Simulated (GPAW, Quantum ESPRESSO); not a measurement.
# F K ELNES/XANES of CaF2 (Fluorite, Fm-3m) from DFT, part 3 of 4

Do two independent programs agree on the F K edge of CaF2 (Fluorite, Fm-3m)? The same cell and functional are run with XSpectra and with GPAW.

Quantum ESPRESSO 7.5 and GPAW 26.7.0; core-hole supercells, plane-wave PAW PBE.

So far. Step 8 (Spectrum with FCH, F atom 2 (Quantum ESPRESSO)): The hole costs E(hole) − E(ground) = 685.55 eV, and the lowest empty level of the hole cell lies at 10.46 eV, which puts the zero at 696.02 eV. One term is added: -9.97 eV, since the hole is spin-paired here and a spin-polarised one costs that much less in the free atom (computed apart). The photon energy is then 686.05 eV. The functional and the charged cell's background leave an error of a few eV in such absolute values.

## 9. Another broadening

Level of this step: X-ray absorption near-edge structure, plane-wave PAW PBE, one-electron final states by a Lanczos continued fraction (Quantum ESPRESSO).

The final state's lifetime shortens with energy, so measured features broaden above the edge; the saved Lanczos coefficients are redrawn with a width that grows.

xspectra_plot.in

```
&input_xspectra
   calculation='xanes_dipole', edge='K'
   prefix='x', outdir='tmp', xiabs=2, xe0=7.2173
   xonly_plot=.true., x_save_file='xanes.sav'
   xniter=3000, xcheck_conv=20, xerror=0.005
   xcoordcrys=.false., xepsilon(1)=1, xepsilon(2)=0, xepsilon(3)=0
/
&plot
   xnepoint=413, xemin=-10, xemax=45, terminator=.true., cut_occ_states=.true.
   gamma_mode='variable', gamma_energy(1)=4, gamma_energy(2)=25, gamma_value(1)=0.3, gamma_value(2)=2.5
/
&pseudos
   filecore='../F.wfc'
/
&cut_occ
   cut_desmooth=0.1, cut_stepl=0.05, cut_stepu=0.05, cut_ierror=1e-5
/
4 4 4 0 0 0
```

Launch:

```bash
$ OMP_NUM_THREADS=1 xspectra.x -in xspectra_plot.in > xspectra_plot.out
```

Numbers of over 12 decimals in the logs are rounded to 6 here.

The program printed:

```text
     [... banner and references ...]
Reading input_file
     -------------------------------------------------------------------------

     calculation: xanes_dipole

     xonly_plot: TRUE
        => only the spectrum plot

     main plot parameters:
        cut_occ_states: TRUE
        gamma_mode:  variable
        -> first, constant up to point ( 4.00, 0.30) [eV]
        -> then, linear up to point (25.00, 2.50) [eV]
        -> finally, constant up to xemax
        xemin [eV]: -10.00
        xemax [eV]:  45.00
        xnepoint:  413
[...]
xemin [eV]: -10.00
        xemax [eV]:  45.00
        xnepoint:  413
        energy-dependent broadening parameter:
         -> first, constant up to point ( 4.00, 0.30) [eV]
         -> then, linear up to point (25.00, 2.50) [eV]
         -> finally, constant up to xemax
        Core level energy [eV]:  -696.7
         (from electron binding energy of neutral atoms in X-ray data booklet)

     Cross-section successfully written in xanes.dat

     -------------------------------------------------------------------------
                                END JOB XSpectra
     -------------------------------------------------------------------------
[key lines of the parts left out:]
Fermi level [eV]:   3.9714
```

Run time: 1.1 s. Hardware: 1 MPI rank of Arm Neoverse V2, shared host; peak memory 0.05 GiB.

With a Lorentzian half width 0.3 eV up to 4 eV, rising linearly to 2.5 eV at 25 eV (counted from xe0, 3.2 eV below the zero used here), the maxima are 1.4 eV (2.09), 3.4 eV (1.96) and 7.4 eV (1.24).

## 10. Supercell with XCH, F atom 2 (Quantum ESPRESSO)

The holes are 5.5 Å apart. The excited electron is kept in the cell, where it fills the lowest empty states and screens the hole.

Changed against the first core-hole run: core hole to XCH.

scf.in

```
&control
   calculation='scf', prefix='x', pseudo_dir='../pp', outdir='tmp', tprnfor=.true.
/
&system
   ibrav=0, nat=12, ntyp=3, nbnd=60
   ecutwfc=57, ecutrho=360
   occupations='smearing', smearing='gaussian', degauss=0.003
/
&electrons
   conv_thr=1.2e-07, electron_maxstep=120
   mixing_beta=0.5
/
ATOMIC_SPECIES
Ca 1.0 Ca.pbe-spn-kjpaw.UPF
F0 1.0 F.pbe-n-kjpaw-1sch.UPF
F 1.0 F.pbe-n-kjpaw.UPF
CELL_PARAMETERS angstrom
  0.00000000 -5.46200000 0.00000000
  -5.46200000 0.00000000 0.00000000
  0.00000000 0.00000000 -5.46200000
ATOMIC_POSITIONS crystal
Ca   0.00000000 0.00000000 0.00000000
Ca   0.50000000 0.00000000 0.50000000
Ca   0.00000000 0.50000000 0.50000000
Ca   0.50000000 0.50000000 0.00000000
F0   0.25000000 0.25000000 0.25000000
F    0.75000000 0.25000000 0.75000000
F    0.25000000 0.75000000 0.75000000
F    0.75000000 0.75000000 0.25000000
F    0.75000000 0.75000000 0.75000000
F    0.25000000 0.75000000 0.25000000
F    0.75000000 0.25000000 0.25000000
F    0.25000000 0.25000000 0.75000000
K_POINTS automatic
4 4 4 0 0 0
```

Launch:

```bash
$ OMP_NUM_THREADS=1 mpirun --oversubscribe --bind-to none -np 4 pw.x -nk 4 -in scf.in > scf.out
```

The program printed:

```text
     [... banner and references ...]
[banner, memory and clock lines left out]
using ibrav=0 with symmetry is DISCOURAGED, use correct ibrav instead

     G-vector sticks info

     bravais-lattice index     =            0
     lattice parameter (alat)  =      10.3217  a.u.
     unit-cell volume          =    1099.6429 (a.u.)^3
     number of atoms/cell      =           12
     number of atomic types    =            3
     number of electrons       =        97.00
     number of Kohn-Sham states=           60
     kinetic-energy cutoff     =      57.0000  Ry
     charge density cutoff     =     360.0000  Ry
     scf convergence threshold =      1.2E-07
     mixing beta               =       0.5000
     number of iterations used =            8  plain     mixing
     Exchange-correlation= SLA  PW   PBX  PBC
                           (   1   4   3   4   0   0   0)

     celldm(1)=  10.321684  celldm(2)=   0.000000  celldm(3)=   0.000000
     celldm(4)=   0.000000  celldm(5)=   0.000000  celldm(6)=   0.000000

     crystal axes: (cart. coord. in units of alat)
               a(1) = (   0.000000  -1.000000   0.000000 )
               a(2) = (  -1.000000   0.000000   0.000000 )
               a(3) = (   0.000000   0.000000  -1.000000 )

     reciprocal axes: (cart. coord. in units 2 pi/alat)
               b(1) = ( -0.000000 -1.000000 -0.000000 )
               b(2) = ( -1.000000 -0.000000 -0.000000 )
               b(3) = ( -0.000000 -0.000000 -1.000000 )

     PseudoPot. #1 for Ca:     Pseudo is Projector augmented-wave + core cor, Zval = 10.0

     ../pp/F.pbe-n-kjpaw-1sch.UPF
     Pseudo is Projector augmented-wave + core cor, Zval =  8.0
[...]
End of self-consistent calculation

          k =-0.0000-0.0000-0.0000 (  8025 PWs)   bands (ev):

   -32.5708 -32.5207 -32.5207 -32.5207 -25.2084 -16.7700 -16.7700 -16.3898
   -16.2069 -15.8272 -15.8272 -15.4032 -13.7319 -13.7319 -13.7319 -13.5614
   -13.5614 -13.5614 -13.4826 -13.4826 -13.4826 -13.0695 -12.7815 -12.7815
    -6.4495  -6.4495  -6.4495   1.0363   1.0363   1.0363   1.7624   1.7624
     1.7624   1.9070   1.9070   1.9070   2.2252   2.2252   2.2252   3.2632
     3.2632   3.2632   3.4458   3.4458   3.4458   3.7071   3.7071   3.7071
    10.0642  11.2141  11.2141  11.2141  12.5222  12.5222  12.5974  13.0017
    13.0017  13.4926  13.4927  13.4928

     [... bands of 9 further k-points ...]

     the Fermi energy is    11.3203 ev

!    total energy              =   -1024.88338032 Ry
     total all-electron energy =     -6992.392833 Ry
     estimated scf accuracy    <       0.00000010 Ry
     smearing contrib. (-TS)   =      -0.00022590 Ry
     internal energy E=F+TS    =   -1024.88315443 Ry

     The total energy is F=E-TS. E is the sum of the following terms:
     one-electron contribution =    -276.16673712 Ry
     hartree contribution      =     192.89071627 Ry
     xc contribution           =    -128.52181328 Ry
     ewald contribution        =    -489.73352031 Ry
     one-center paw contrib.   =    -323.35179998 Ry

     convergence has been achieved in   9 iterations

     Forces acting on atoms (cartesian axes, Ry/au):

     atom    1 type  1   force =     0.04788311    0.04788311    0.04788311
     atom    2 type  1   force =     0.04788311   -0.04788311   -0.04788311
     atom    3 type  1   force =    -0.04788311    0.04788311   -0.04788311
[...]
atom   11 type  3   force =    -0.00000000   -0.00000000   -0.00000000
     atom   12 type  3   force =    -0.00000000   -0.00000000   -0.00000000

     Total force =     0.165872     Total SCF correction =     0.000758

     XML data file, charge density, pseudopotentials, collected wavefunctions
```

Elapsed: 41 s, on 4 MPI ranks; peak memory 0.27 GiB.

Energy with the hole: -95136.351 eV, cores included.

## 11. Excitation energy, F atom 2 (Quantum ESPRESSO)

With the excited electron kept in the cell the system stays neutral, and the energy difference is an excitation energy by itself. In a small cell that electron takes up a good share of the lowest empty band, or all of one, which shifts the value from the true onset.

The total-energy difference is 696.68 eV. With the free-atom term of -9.97 eV for this edge, the photon energy is 686.71 eV.

## 12. The field without a hole (GPAW)

The second program starts from its own ground state, on the same cell and functional.

scf.py

```python
import numpy as np
from ase import Atoms
from ase.parallel import parprint, paropen
from gpaw import GPAW, PW, FermiDirac, Mixer, MixerDif, setup_paths
from gpaw.test import gen
setup_paths.insert(0, '.')
gen('F', name='nch1s', xcname='PBE', corehole=(1, 0, 0), write_xml=True)
from gpaw.mpi import world
world.barrier()

atoms = Atoms('CaF2',
    cell=[[0, 2.731, 2.731],
     [2.731, 0, 2.731],
     [2.731, 2.731, 0]],
    scaled_positions=[[0, 0, 0],
     [0.75, 0.75, 0.75],
     [0.25, 0.25, 0.25]],
    pbc=True)
atoms.calc = calc = GPAW(legacy_gpaw=True, mode=PW(500), xc='PBE', setups={1: 'nch1s'},
    kpts={'size': (8, 8, 8), 'gamma': True}, occupations=FermiDirac(0.05),
    charge=0, mixer=Mixer(0.1, 5, 50), maxiter=150,
    convergence={'density': 0.0001}, txt='scf.txt')
energy = atoms.get_potential_energy() + calc.get_reference_energy()
ef = calc.get_fermi_level()
out = dict(energy=energy, fermi=ef, forces=atoms.get_forces().tolist())
parprint(f'all-electron energy {energy:.4f} eV, Fermi level {ef:.4f} eV')
ev = np.array([[calc.get_eigenvalues(k, s) for k in range(len(calc.get_ibz_k_points()))] for s in range(calc.get_number_of_spins())])
out['homo'], out['lumo'], out['counts'] = ev[ev < ef].max(), ev[ev > ef].min(), sorted(set((ev < ef).sum((0, 2)).tolist()))
out['filled'] = (ev[:, 0] < ef).sum(1).tolist()
import json
with paropen('out.json', 'w') as f:
    json.dump(out, f)
```

Launch:

```bash
$ OMP_NUM_THREADS=1 mpirun -n 4 gpaw python scf.py
```

The program printed:

```text
Input parameters:
  convergence: {density: 0.0001}
  kpts: {gamma: True,
         size: (8, 8, 8)}
  maxiter: 150
  mixer: {backend: pulay,
          beta: 0.1,
          method: separate,
          nmaxold: 5,
          weight: 50}
  mode: {ecut: 500.0,
         name: pw}
  occupations: {fixmagmom: False,
                name: fermi-dirac,
                width: 0.05}
  setups: {1: nch1s}
  xc: PBE

Initialize ...

[...]
--------------------------------
2s(2) :    -1.098729     1.064204
*s    :    -0.098729
2p(5) :    -0.408283     0.779362
*p    :     0.591717
*d    :     0.000000
--------------------------------

Diagonalizing with gridspacing h=0.050

state   all-electron     PAW
-------------------------------
2s:      -1.098729    -1.100423
2p:      -0.408283    -0.410405
*d:                    0.052031
*f:                    0.079032
-------------------------------
all-electron energy -23956.1453 eV, Fermi level 3.1329 eV
[key lines of the parts left out:]
Converged after 20 iterations.
Dipole moment: (-0.000000, -0.000000, -0.000000) |e|*Ang
Free energy:    -17.114322
Fermi level: 3.13287
```

The mesh shows a gap of 7.28 eV, so the hole is first treated in a charged cell, without the excited electron.

## 13. Spectrum without a core hole, F atom 2 (GPAW)

Without a hole the spectrum is the empty density of states of the right symmetry on the absorber, weighted by matrix elements. It needs only the small cell and serves as the baseline. The data set with a hole of occupation 0 only carries the core orbital.

xas.py

```python
import numpy as np
from ase import Atoms
from ase.parallel import parprint, paropen
from gpaw import GPAW, PW, FermiDirac, Mixer, MixerDif, setup_paths
from gpaw.test import gen
setup_paths.insert(0, '.')
gen('F', name='nch1s', xcname='PBE', corehole=(1, 0, 0), write_xml=True)
from gpaw.mpi import world
world.barrier()

atoms = Atoms('CaF2',
    cell=[[0, 2.731, 2.731],
     [2.731, 0, 2.731],
     [2.731, 2.731, 0]],
    scaled_positions=[[0, 0, 0],
     [0.75, 0.75, 0.75],
     [0.25, 0.25, 0.25]],
    pbc=True)
atoms.calc = calc = GPAW(legacy_gpaw=True, mode=PW(500), xc='PBE', setups={1: 'nch1s'},
    kpts={'size': (8, 8, 8), 'gamma': True}, occupations=FermiDirac(0.02),
    charge=0, mixer=Mixer(0.1, 5, 50), maxiter=150,
    convergence={'density': 0.0001}, txt='scf.txt')
energy = atoms.get_potential_energy() + calc.get_reference_energy()
ef = calc.get_fermi_level()
out = dict(energy=energy, fermi=ef, forces=atoms.get_forces().tolist())
parprint(f'all-electron energy {energy:.4f} eV, Fermi level {ef:.4f} eV')
ev = np.array([[calc.get_eigenvalues(k, s) for k in range(len(calc.get_ibz_k_points()))] for s in range(calc.get_number_of_spins())])
out['homo'], out['lumo'], out['counts'] = ev[ev < ef].max(), ev[ev > ef].min(), sorted(set((ev < ef).sum((0, 2)).tolist()))
out['filled'] = (ev[:, 0] < ef).sum(1).tolist()

from ase.units import Ha
from gpaw.xas import dipole_matrix_elements
nb = int(calc.get_number_of_electrons() / 2) + 28
top = nb
nscf = calc.fixed_density(kpts={'size': (7, 7, 7), 'gamma': True},
    convergence={'eigenstates': 1.0}, txt='nscf.txt')
nscf.diagonalize_full_hamiltonian(nbands=nb)
cell = atoms.cell.array
ops = [cell.T @ U.T @ np.linalg.inv(cell.T) for U in nscf.wfs.kd.symmetry.op_scc]
filled = [12]  # bands filled in the ground state, by spin
E = np.arange(-25, 34, 0.1)
fwhm = np.interp(E, [4, 25], [0.9, 3.5])
Y, X, zero, highest = 0, 0, 1e9, 1e9
for spin in range(nscf.get_number_of_spins()):
    wfs = nscf.wfs
    A = dipole_matrix_elements(wfs.setups[1])
    eps = np.zeros((wfs.kd.nibzkpts, nb))
    d = np.zeros((3, A.shape[1], wfs.kd.nibzkpts, nb), complex)
    for kpt in wfs.kpt_u:
        if kpt.s == spin and 1 in kpt.P_ani:
            eps[kpt.k] = kpt.eps_n * Ha
            d[:, :, kpt.k] = (kpt.weight * wfs.nspins / 2) ** 0.5 * np.inner(A, kpt.P_ani[1])
    world.sum(eps)
    world.sum(d)
    T = np.einsum('amkn,bmkn->abkn', d, d.conj()).real
    T = sum(np.einsum('ai,ijkn,bj->abkn', R, T, R) for R in ops) / len(ops)
    empty = np.ones_like(eps, bool) & (np.arange(nb) >= filled[spin])
    zero, highest = min(zero, eps[empty].min()), min(highest, eps[:, top - 1].min())
    lines = [(eps, T, empty)] if spin == 0 else lines + [(eps, T, empty)]
for eps, T, empty in lines:
    f = np.einsum('aakn->akn', T).reshape(3, -1)
    x = eps.ravel() - zero
    w = np.interp(x, E, fwhm) / 2.35482
    g = np.exp(-0.5 * ((E[:, None] - x) / w) ** 2) / (w * (2 * np.pi) ** 0.5)
    Y = Y + (f * empty.ravel()) @ g.T
    X = X + (f * ~empty.ravel()) @ g.T
out.update(E=E.round(2).tolist(), xas=Y.tolist(), xes=X.tolist(), zero=zero, valid=highest - zero, nk=len(eps), nb=nb)
for i in range(0, len(E), 10):
    parprint(f'{E[i]:7.2f}', *(f'{v:10.3e}' for v in Y[:, i]))
import json
with paropen('out.json', 'w') as f:
    json.dump(out, f)
```

Launch:

```bash
$ OMP_NUM_THREADS=1 mpirun -n 4 gpaw python xas.py
```

The program printed:

```text
Input parameters:
  convergence: {density: 0.0001}
  kpts: {gamma: True,
         size: (8, 8, 8)}
  maxiter: 150
  mixer: {backend: pulay,
          beta: 0.1,
          method: separate,
          nmaxold: 5,
          weight: 50}
  mode: {ecut: 500.0,
         name: pw}
  occupations: {fixmagmom: False,
                name: fermi-dirac,
                width: 0.02}
  setups: {1: nch1s}
  xc: PBE

Initialize ...

[...]
*p    :     0.591717
*d    :     0.000000
--------------------------------

Diagonalizing with gridspacing h=0.050

state   all-electron     PAW
-------------------------------
2s:      -1.098729    -1.100423
2p:      -0.408283    -0.410405
*d:                    0.052031
*f:                    0.079032
-------------------------------
all-electron energy -23956.1453 eV, Fermi level 3.1329 eV
[...]
32.00  5.615e-05  5.615e-05  5.615e-05
  33.00  5.233e-05  5.233e-05  5.233e-05
[key lines of the parts left out:]
Converged after 20 iterations.
Dipole moment: (-0.000000, -0.000000, -0.000000) |e|*Ang
Free energy:    -17.114322
Fermi level: 3.13287
```

The F K spectrum, F atom 2, no core hole (energy from the lowest empty level; intensity scaled to a mean of 1 over the first 20 eV):

```csv
E (eV),intensity
-2.0,0.00
-1.4,0.00
-0.8,0.00
-0.2,0.01
0.4,0.18
1.0,1.07
1.6,1.18
2.2,0.79
2.8,1.15
3.4,2.47
4.0,2.07
4.6,0.69
5.2,0.48
5.8,0.43
6.4,0.60
7.0,1.02
7.6,1.19
8.2,1.10
8.8,1.03
9.4,1.18
10.0,1.40
10.6,1.38
11.2,1.18
11.8,0.97
12.4,0.83
13.0,0.75
13.6,0.74
14.2,0.79
14.8,0.83
15.4,0.86
16.0,0.89
16.6,0.95
17.2,1.02
17.8,1.07
18.4,1.05
19.0,0.95
19.6,0.82
20.2,0.68
20.8,0.55
21.4,0.44
22.0,0.37
22.6,0.33
23.2,0.33
23.8,0.36
24.4,0.41
25.0,0.48
25.6,0.56
26.2,0.66
26.8,0.76
27.4,0.86
28.0,0.97
28.6,1.07
29.2,1.13
29.8,1.16
30.4,1.17
```

Main maxima below 24 eV (height): 1.3 eV (1.36), 3.6 eV (2.71), 7.6 eV (1.19), 10.3 eV (1.43) and 17.9 eV (1.07). 

The same matrix elements for filled bands give the F K emission of F atom 2 (ground-state approximation; energy from the lowest empty level, largest value 1):

```csv
E (eV),emission
-24.00,0.00
-23.25,0.00
-22.50,0.00
-21.75,0.00
-21.00,0.00
-20.25,0.00
-19.50,0.00
-18.75,0.00
-18.00,0.00
-17.25,0.00
-16.50,0.00
-15.75,0.00
-15.00,0.00
-14.25,0.00
-13.50,0.00
-12.75,0.00
-12.00,0.00
-11.25,0.00
-10.50,0.01
-9.75,0.29
-9.00,0.87
-8.25,0.88
-7.50,0.81
-6.75,0.08
-6.00,0.00
-5.25,0.00
-4.50,0.00
-3.75,0.00
-3.00,0.00
-2.25,0.00
-1.50,0.00
-0.75,0.00
0.00,0.00
0.75,0.00
1.50,0.00
2.25,0.00
3.00,0.00
```

Emission maxima: -7.8 eV (1.00).

## 14. Reference energy of the supercell (GPAW)

Total energies of two programs can't be mixed, so the cell and mesh of GPAW's hole run get a reference energy of their own.

Edit scf.py of step 12 so:

```diff
@@ -10,12 +10,21 @@
 
-atoms = Atoms('CaF2',
-    cell=[[0, 2.731, 2.731],
-     [2.731, 0, 2.731],
-     [2.731, 2.731, 0]],
+atoms = Atoms('Ca4F8',
+    cell=[[0, -5.462, 0],
+     [-5.462, 0, 0],
+     [0, 0, -5.462]],
     scaled_positions=[[0, 0, 0],
+     [0.5, 0, 0.5],
+     [0, 0.5, 0.5],
+     [0.5, 0.5, 0],
+     [0.25, 0.25, 0.25],
+     [0.75, 0.25, 0.75],
+     [0.25, 0.75, 0.75],
+     [0.75, 0.75, 0.25],
      [0.75, 0.75, 0.75],
-     [0.25, 0.25, 0.25]],
+     [0.25, 0.75, 0.25],
+     [0.75, 0.25, 0.25],
+     [0.25, 0.25, 0.75]],
     pbc=True)
-atoms.calc = calc = GPAW(legacy_gpaw=True, mode=PW(500), xc='PBE', setups={1: 'nch1s'},
-    kpts={'size': (8, 8, 8), 'gamma': True}, occupations=FermiDirac(0.05),
+atoms.calc = calc = GPAW(legacy_gpaw=True, mode=PW(500), xc='PBE', setups={4: 'nch1s'},
+    kpts={'size': (4, 4, 4), 'gamma': True}, occupations=FermiDirac(0.02),
     charge=0, mixer=Mixer(0.1, 5, 50), maxiter=150,
```

Launch:

```bash
$ OMP_NUM_THREADS=1 mpirun -n 4 gpaw python scf.py
```

The program printed:

```text
Input parameters:
  convergence: {density: 0.0001}
  kpts: {gamma: True,
         size: (4, 4, 4)}
  maxiter: 150
  mixer: {backend: pulay,
          beta: 0.1,
          method: separate,
          nmaxold: 5,
          weight: 50}
  mode: {ecut: 500.0,
         name: pw}
  occupations: {fixmagmom: False,
                name: fermi-dirac,
                width: 0.02}
  setups: {4: nch1s}
  xc: PBE

Initialize ...

[...]
--------------------------------
2s(2) :    -1.098729     1.064204
*s    :    -0.098729
2p(5) :    -0.408283     0.779362
*p    :     0.591717
*d    :     0.000000
--------------------------------

Diagonalizing with gridspacing h=0.050

state   all-electron     PAW
-------------------------------
2s:      -1.098729    -1.100423
2p:      -0.408283    -0.410405
*d:                    0.052031
*f:                    0.079032
-------------------------------
all-electron energy -95824.5463 eV, Fermi level 3.1312 eV
[key lines of the parts left out:]
Converged after 19 iterations.
Dipole moment: (-0.000000, -0.000000, -0.000000) |e|*Ang
Free energy:    -68.422916
Fermi level: 3.13123
```

Reference energy: -95824.546 eV with the cores included.

(Continued in part 4 of 4.)

[Banner, clock and machine lines of the logs are left out without a mark of their own.]

[Logs are printed without paths, hosts, clocks, repeated set-up lines and the standing remarks that a program may print on its own settings, such as how far it seeks lower states.]

[Hosts, paths, dates, database ids (printed as entryN), source tags and the programs' standing remarks are cut or masked in the printed files.]

[Lists of maxima count a maximum above −3 eV only where it reaches 4 % of the highest in the window and stands out from its surroundings by 2 % of it (1.5 % where it reaches 55 %); shoulders and weaker maxima are passed over, and of the rest the first, up to two pre-edge ones and the few strongest are named.]
